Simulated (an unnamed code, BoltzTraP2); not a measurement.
## PbS: deformation potentials from strained cells

Aim: how do the band edges of PbS move and split under small strains? The cell was relaxed beforehand at this level; its volume lies 6.1 % under that of the starting entry.

Main program and level: unnamed code; DFT LDA, scalar-relativistic, plane waves, PAW.

Most raw output is cut from this account.

## Step 1: Set-up

The structure is tetragonal, space group P4/nmm (No. 129). Conventional cell: a = 4.121 Å, b = 4.121 Å, c = 11.286 Å, α = 90.00°, β = 90.00°, γ = 90.00°. Pb has 5 S at 2.64 to 2.92 Å nearest. Nearest to S lie 5 Pb at 2.64 to 2.92 Å. Farther neighbours and most contacts between anions are not listed.

Coordinates:

```cif
data_structure
_symmetry_space_group_name_H-M 'P4/nmm:1'
_symmetry_Int_Tables_number 129
_cell_length_a 4.1215
_cell_length_b 4.1215
_cell_length_c 11.2863
_cell_angle_alpha 90.000
_cell_angle_beta 90.000
_cell_angle_gamma 90.000
_cell_volume 191.72
loop_
_atom_site_label
_atom_site_type_symbol
_atom_site_symmetry_multiplicity
_atom_site_Wyckoff_symbol
_atom_site_fract_x
_atom_site_fract_y
_atom_site_fract_z
_atom_site_occupancy
Pb1 Pb 2 c 0.00000 0.50000 0.62437 1
S1 S 2 c 0.50000 0.00000 0.60996 1
```

## Step 2: Tighter thresholds

The runs that follow take small differences, which need a base closer to rest than an ordinary relaxation gives.

Input file input.yaml:

```yaml
crystal:
  lattice:
    - [11.2863325245, 0.0, 0.0]
    - [0.0, 2.9143167247, 2.9143238819]
    - [0.0, -2.9143167247, 2.9143238819]
  atoms:
    - { symbol: Pb, position: [0.6243724838, 0.2604593855, 0.7604593855] }
    - { symbol: Pb, position: [0.3756275162, 0.7604593855, 0.2604593855] }
    - { symbol: S, position: [0.609962427, 0.7605406145, 0.2605406145] }
    - { symbol: S, position: [0.390037573, 0.2605406145, 0.7605406145] }
kpoints:
  mp_grid: { grid: [4, 6, 6] }
hamiltonian:
  xc: lda
scf:
  occupations: { method: fixed }
output:
  forces: true
  stress: true
  eigenvalues: true
relax:
  adjacent_minimum: "off"
  f_tol: 0.001
  max_steps: 60
  cell: { stress_tol: 0.01 }
```

On the command line:

```console
$ dft run input.yaml --threads 2 --pin off --max-ram 5120MiB --backend cpu --events-out ev --progress --plain --runs-dir out
```

Run time: 29 s. Hardware: 2 threads of Intel Xeon Platinum 8488C (Sapphire Rapids), shared host; peak memory 0.52 GiB; 57 s of CPU time.

Little changed from the start: no atom moved by 0.005 Å and no cell edge by 0.1 %.

Numbers from this step:

| Property | Result |
| --- | --- |
| free energy | -24945.3790 eV |
| pressure | -0.001955 GPa |
| energy per atom | -6236.3448 eV |
| volume per atom | 47.92 Å³ |
| VBM k | -0.5, 0, 0.3333 |
| CBM k | -0.5, 0, 0 |
| gap on the ground-state mesh | 1.806 eV |
| direct gap on the ground-state mesh | 1.983 eV |

## Step 3: Effective masses

The curvature is taken from levels at small steps around each extremum, in 13 directions and at two step lengths.

Input file input.yaml:

```yaml
crystal:
  lattice:
    - [11.2855600394, 0.0, 0.0]
    - [0.0, 2.9140939507, 2.9140941383]
    - [0.0, -2.9140939507, 2.9140941383]
  atoms:
    - { symbol: Pb, position: [0.6245754127, 0.26046767, 0.76046767] }
    - { symbol: Pb, position: [0.3754245873, 0.76046767, 0.26046767] }
    - { symbol: S, position: [0.6097630425, 0.76053233, 0.26053233] }
    - { symbol: S, position: [0.3902369575, 0.26053233, 0.76053233] }
kpoints:
  mp_grid: { grid: [4, 6, 6] }
hamiltonian:
  xc: lda
scf:
  occupations: { method: gaussian, width: 0.01 }
  n_extra_bands: 10
output:
  eigenvalues: true
  eigenstates:
    kpoints:
      - [-0.5, 5.0e-09, 0.422317062]
      - [-0.485630779, 5.0e-09, 0.422317062]
      - [-0.5, 0.003710345, 0.418606722]
      - [-0.5, 0.003710345, 0.426027402]
      - [-0.489839426, 0.002623611, 0.419693456]
      - [-0.489839426, -0.002623601, 0.424940668]
      - [-0.489839426, 0.002623611, 0.424940669]
      - [-0.489839426, -0.002623602, 0.419693456]
      [... 257 more points cut here ...]
checkpoint:
  read: start.run
  write: ck
  compress: false
  write_wavefunctions: false
  write_every: 100000
```

Wall time 47 s (2 threads); peak memory 0.97 GiB; 94 s of CPU time.

This step gave:

* gap: 1.471 eV
* least direct gap at the extrema: 1.478 eV

Principal masses from central differences at 0.008 and 0.03 1/Å; none where several bands meet, where no mass tensor could be fitted or where the gap at the point is too small for a parabola; further search points (duplicates, points on the flank of a listed extremum, points without a mass tensor) are left out. Band extrema:

```
      band          point    k1  k2      k3  valleys in the zone  degeneracy  E - E_VBM (eV)  direct gap there (eV)  m1 (m_e)  m2 (m_e)  m3 (m_e)  DOS mass of one valley (m_e)  conductivity mass (m_e)  non-parabolicity (1/eV)
conduction  (-0.5,0,0.42)  -0.5   0  0.4223                    4           1           1.471                  1.478     0.135      0.15      54.3                          1.03                    0.213                        -
conduction              Z  -0.5   0       0                    1           1           1.571                  1.983     0.982      2.22      2.22                          1.69                     1.56                        -
   valence  (-0.5,0,0.41)  -0.5   0  0.4109                    4           1               0                  1.479         -         -         -                             -                        -                        -
```

The refined gap is 1.471 eV, 334 meV under the value on the ground-state mesh, which misses an extremum. Spin–orbit coupling is left out, and with these heavy atoms it can move the edges and change the masses.

## Step 4: Strained cell: uniform, +0.5 %

Uniform scaling of the cell gives the volume potentials and the stiffness against it.

The cell differs from the one that the last finished run ended in (a 11.286 → 11.342 Å, b 4.121 → 4.142 Å, c 4.121 → 4.142 Å).

Input file input.yaml:

```yaml
crystal:
  lattice:
    - [11.3419878396, 0.0, 0.0]
    - [0.0, 2.9286644204, 2.9286646089]
    - [0.0, -2.9286644204, 2.9286646089]
  atoms:
    - { symbol: Pb, position: [0.6245754127, 0.26046767, 0.76046767] }
    - { symbol: Pb, position: [0.3754245873, 0.76046767, 0.26046767] }
    - { symbol: S, position: [0.6097630425, 0.76053233, 0.26053233] }
    - { symbol: S, position: [0.3902369575, 0.26053233, 0.76053233] }
kpoints:
  mp_grid: { grid: [2, 6, 6] }
hamiltonian:
  xc: lda
scf:
  occupations: { method: gaussian, width: 0.01 }
  n_extra_bands: 7
output:
  forces: true
  stress: true
  eigenvalues: true
  eigenstates:
    kpoints:
      - [0.5, -5.0e-09, -0.422317062]
      - [0.5, -0.422317062, -5.0e-09]
      - [0.5, 0.0, 0.0]
      - [0.5, -0.207065474, -0.308865716]
      - [0.5, -0.308865716, -0.207065474]
      - [0.5, 5.0e-09, -0.410926238]
      - [0.5, -0.410926238, 5.0e-09]
  write_potential: true
  volumetric_format: npy
relax:
  adjacent_minimum: "off"
  f_tol: 0.002
  max_steps: 30
```

Elapsed: 26 s, on 2 threads; peak memory 0.49 GiB.

Relaxation path:

```
step  energy less that of the first step (eV)  largest force component (eV/Å)
   1                                   0.0000                          0.1119
   2                                  -0.0002                          0.0998
   3                                  -0.0019                          0.0044
   4                                  -0.0019                          0.0045
   5                                  -0.0019                          0.0014
```

Forces are held to the 4 operations that the run works with; a distortion that breaks them can't arise in this run.

The atoms that moved most (Å):

```
atom      dx     dy     dz  length
 Pb2   0.017  0.000  0.000   0.017
 Pb1  -0.017  0.000  0.000   0.017
```

Final coordinates:

```xyz
4
Lattice="11.3420 0.0000 0.0000 0.0000 2.9287 2.9287 0.0000 -2.9287 2.9287" Properties=species:S:1:pos:R:3
Pb    7.0666   -1.4643    2.9900
Pb    4.2754    1.4643    2.9900
S     6.9172    1.4643    2.9903
S     4.4248   -1.4643    2.9903
```

From the run's Fermi level; bands 1 to 20 are filled. Levels at the listed points:

```
 k1       k2       k3  band 18 (eV)  band 19 (eV)  band 20 (eV)  band 21 (eV)  band 22 (eV)  band 23 (eV)
0.5        0  -0.4223        -1.847        -1.374       -0.7183        0.7621         1.597         1.976
0.5  -0.4223        0        -1.847        -1.374       -0.7183        0.7621         1.597         1.976
0.5        0        0        -2.432        -2.432        -1.125        0.9453         3.769         3.821
0.5  -0.2071  -0.3089         -2.05        -1.943        -1.046         1.222         2.233         2.236
0.5  -0.3089  -0.2071         -2.05        -1.943        -1.046         1.222         2.233         2.236
0.5        0  -0.4109         -1.84        -1.415        -0.713        0.7708         1.676         1.994
0.5  -0.4109        0         -1.84        -1.415        -0.713        0.7708         1.676         1.994
```

The pressure is -0.26 GPa.

## Step 5: Strained cell: uniform, -0.5 %

The opposite sign, so that central differences cancel the even orders.

The cell differs from the one that the last finished run ended in (a 11.342 → 11.229 Å, b 4.142 → 4.101 Å, c 4.142 → 4.101 Å).

Changes to input.yaml since step 4:

```diff
@@ -2,5 +2,5 @@
   lattice:
-    - [11.3419878396, 0.0, 0.0]
-    - [0.0, 2.9286644204, 2.9286646089]
-    - [0.0, -2.9286644204, 2.9286646089]
+    - [11.2291322392, 0.0, 0.0]
+    - [0.0, 2.8995234809, 2.8995236676]
+    - [0.0, -2.8995234809, 2.8995236676]
   atoms:
```

Elapsed: 22 s, on 2 threads; peak memory 0.47 GiB; 43 s of CPU time.

Relaxation path:

```
step  energy less that of the first step (eV)  largest force component (eV/Å)
   1                                   0.0000                          0.1159
   2                                  -0.0003                          0.0942
   3                                  -0.0019                          0.0055
   4                                  -0.0020                          0.0006
```

The run keeps the 4 symmetry operations that it works with, so distortions that break them were not tested.

The atoms that moved most (Å):

```
atom      dx     dy     dz  length
 Pb1   0.019  0.000  0.000   0.019
 Pb2  -0.019  0.000  0.000   0.019
```

The relaxed structure:

```
Pb S
1.0
    11.22913    0.00000    0.00000
     0.00000    2.89952    2.89952
     0.00000   -2.89952    2.89952
Pb S
2 2
Direct
  0.62625 0.26049 0.76049
  0.37375 0.76049 0.26049
  0.60949 0.76051 0.26051
  0.39051 0.26051 0.76051
```

From the run's Fermi level; bands 1 to 20 are filled. Levels at the listed points:

```
 k1       k2       k3  band 18 (eV)  band 19 (eV)  band 20 (eV)  band 21 (eV)  band 22 (eV)  band 23 (eV)
0.5        0  -0.4223        -1.804        -1.317       -0.6315        0.8486         1.725         2.068
0.5  -0.4223        0        -1.804        -1.317       -0.6315        0.8486         1.725         2.068
0.5        0        0        -2.435        -2.435        -1.028        0.8563          3.76         3.863
0.5  -0.2071  -0.3089        -1.995        -1.893        -0.985         1.237         2.296         2.379
0.5  -0.3089  -0.2071        -1.995        -1.893        -0.985         1.237         2.296         2.379
0.5        0  -0.4109        -1.798        -1.359       -0.6239        0.8545         1.802         2.023
0.5  -0.4109        0        -1.798        -1.359       -0.6239        0.8545         1.802         2.023
```

The pressure is 0.27 GPa.

From the first step to the last the energy fell by 0.002 eV, and the largest move was 0.019 Å (Pb1 and 1 other atom alike).

## Step 6: Strained cell: along x, +0.5 %

A stretch along x gives the potentials and stresses for that axis.

The cell differs from the one that the last finished run ended in (a 11.229 → 11.342 Å, b 4.101 → 4.121 Å, c 4.101 → 4.121 Å).

Changes to input.yaml since step 5:

```diff
@@ -2,5 +2,5 @@
   lattice:
-    - [11.2291322392, 0.0, 0.0]
-    - [0.0, 2.8995234809, 2.8995236676]
-    - [0.0, -2.8995234809, 2.8995236676]
+    - [11.3419878396, 0.0, 0.0]
+    - [0.0, 2.9140939507, 2.9140941383]
+    - [0.0, -2.9140939507, 2.9140941383]
   atoms:
```

The job ended after 21 s (2 threads; peak memory 0.49 GiB).

Step by step:

```
step  energy less that of the first step (eV)  largest force component (eV/Å)
   1                                   0.0000                          0.0728
   2                                  -0.0004                          0.0549
   3                                  -0.0009                          0.0030
   4                                  -0.0009                          0.0012
```

The run keeps the 4 symmetry operations that it works with, so distortions that break them were not tested.

Final coordinates:

```
Pb S
1.0
    11.34199    0.00000    0.00000
     0.00000    2.91409    2.91409
     0.00000   -2.91409    2.91409
Pb S
2 2
Direct
  0.62393 0.26048 0.76048
  0.37607 0.76048 0.26048
  0.60925 0.76052 0.26052
  0.39075 0.26052 0.76052
```

From the run's Fermi level; bands 1 to 20 are filled. Levels at the listed points:

```
 k1       k2       k3  band 18 (eV)  band 19 (eV)  band 20 (eV)  band 21 (eV)  band 22 (eV)  band 23 (eV)
0.5        0  -0.4223        -1.829        -1.346       -0.6761        0.8006         1.655         2.018
0.5  -0.4223        0        -1.829        -1.346       -0.6761        0.8006         1.655         2.018
0.5        0        0        -2.439        -2.439        -1.084        0.9048         3.752         3.839
0.5  -0.2071  -0.3089        -2.027         -1.92        -1.018         1.229          2.26         2.301
0.5  -0.3089  -0.2071        -2.027         -1.92        -1.018         1.229          2.26         2.301
0.5        0  -0.4109        -1.823        -1.388         -0.67        0.8083         1.734         2.024
0.5  -0.4109        0        -1.823        -1.388         -0.67        0.8083         1.734         2.024
```

The relaxation ends 0.2 meV an atom lower, with a largest force component of 0.0012 eV/Å.

## Step 7: Strained cell: along x, -0.5 %

The cell differs from the one that the last finished run ended in (a 11.342 → 11.229 Å).

Changes to input.yaml since step 6:

```diff
@@ -2,3 +2,3 @@
   lattice:
-    - [11.3419878396, 0.0, 0.0]
+    - [11.2291322392, 0.0, 0.0]
     - [0.0, 2.9140939507, 2.9140941383]
```

It took 22 s on 2 threads; peak memory 0.49 GiB; 43 s of CPU time.

The steps of the relaxation:

```
step  energy less that of the first step (eV)  largest force component (eV/Å)
   1                                   0.0000                          0.0758
   2                                  -0.0005                          0.0518
   3                                  -0.0009                          0.0041
   4                                  -0.0009                          0.0003
```

Forces are held to the 4 operations that the run works with; a distortion that breaks them can't arise in this run.

The relaxed structure:

```cif
data_structure
_symmetry_space_group_name_H-M 'P 1'
_symmetry_Int_Tables_number 1
_cell_length_a 11.2291
_cell_length_b 4.1212
_cell_length_c 4.1212
_cell_angle_alpha 90.000
_cell_angle_beta 90.000
_cell_angle_gamma 90.000
_cell_volume 190.71
loop_
_atom_site_label
_atom_site_type_symbol
_atom_site_fract_x
_atom_site_fract_y
_atom_site_fract_z
_atom_site_occupancy
Pb1 Pb 0.62521 0.26049 0.76049 1
Pb2 Pb 0.37479 0.76049 0.26049 1
S3 S 0.61029 0.76051 0.26051 1
S4 S 0.38971 0.26051 0.76051 1
```

From the run's Fermi level; bands 1 to 20 are filled. Levels at the listed points:

```
 k1       k2       k3  band 18 (eV)  band 19 (eV)  band 20 (eV)  band 21 (eV)  band 22 (eV)  band 23 (eV)
0.5        0  -0.4223        -1.825        -1.343       -0.6731        0.8049          1.66         2.022
0.5  -0.4223        0        -1.825        -1.343       -0.6731        0.8049          1.66         2.022
0.5        0        0        -2.434        -2.434        -1.078        0.9009         3.781         3.843
0.5  -0.2071  -0.3089        -2.023        -1.917        -1.014         1.231         2.262         2.306
0.5  -0.3089  -0.2071        -2.023        -1.917        -1.014         1.231         2.262         2.306
0.5        0  -0.4109        -1.819        -1.385       -0.6669        0.8124         1.738         2.026
0.5  -0.4109        0        -1.819        -1.385       -0.6669        0.8124         1.738         2.026
```

The relaxation ends 0.2 meV an atom lower, with a largest force component of 2.6e-4 eV/Å.

## Step 8: Strained cell: along z, +0.5 %

A stretch along z gives the potentials and stresses for that axis.

The cell differs from the one that the last finished run ended in (a 11.229 → 11.286 Å, b 4.121 → 4.131 Å, c 4.121 → 4.131 Å, α 90.0 → 89.7°).

Changes to input.yaml since step 7:

```diff
@@ -2,5 +2,5 @@
   lattice:
-    - [11.2291322392, 0.0, 0.0]
-    - [0.0, 2.9140939507, 2.9140941383]
-    - [0.0, -2.9140939507, 2.9140941383]
+    - [11.2855600394, 0.0, 0.0]
+    - [0.0, 2.9140939507, 2.9286646089]
+    - [0.0, -2.9140939507, 2.9286646089]
   atoms:
```

It took 20 s on 2 threads; peak memory 0.49 GiB; 40 s of CPU time.

From the run's Fermi level; bands 1 to 20 are filled. Levels at the listed points:

```
 k1       k2       k3  band 18 (eV)  band 19 (eV)  band 20 (eV)  band 21 (eV)  band 22 (eV)  band 23 (eV)
0.5        0  -0.4223        -1.836        -1.359       -0.6955        0.7832         1.627         1.999
0.5  -0.4223        0        -1.836        -1.359       -0.6955        0.7832         1.627         1.999
0.5        0        0        -2.455        -2.411        -1.101        0.9232         3.775         3.832
0.5  -0.2071  -0.3089         -2.03        -1.956        -1.046         1.214         2.238         2.261
0.5  -0.3089  -0.2071         -2.03        -1.956        -1.046         1.214         2.238         2.261
0.5        0  -0.4109         -1.83          -1.4       -0.6898        0.7913         1.706         2.017
0.5  -0.4109        0         -1.83          -1.4       -0.6898        0.7913         1.706         2.017
```

## Step 9: Strained cell: along z, -0.5 %

The cell differs from the one that the last finished run ended in (b 4.131 → 4.111 Å, c 4.131 → 4.111 Å, α 89.7 → 90.3°).

Changes to input.yaml since step 8:

```diff
@@ -3,4 +3,4 @@
     - [11.2855600394, 0.0, 0.0]
-    - [0.0, 2.9140939507, 2.9286646089]
-    - [0.0, -2.9140939507, 2.9286646089]
+    - [0.0, 2.9140939507, 2.8995236676]
+    - [0.0, -2.9140939507, 2.8995236676]
   atoms:
```

Elapsed: 20 s, on 2 threads; peak memory 0.49 GiB; 39 s of CPU time.

[end of part 1 of 2]

[Launcher and loader lines and one remark on files are left out of these logs.]

[Logs are printed without paths, hosts, clocks, repeated set-up lines and the standing remarks that a program may print on its own settings, such as how far it seeks lower states.]

[Hosts, paths, dates, database ids (printed as entryN), source tags and the programs' standing remarks are cut or masked in the printed files.]
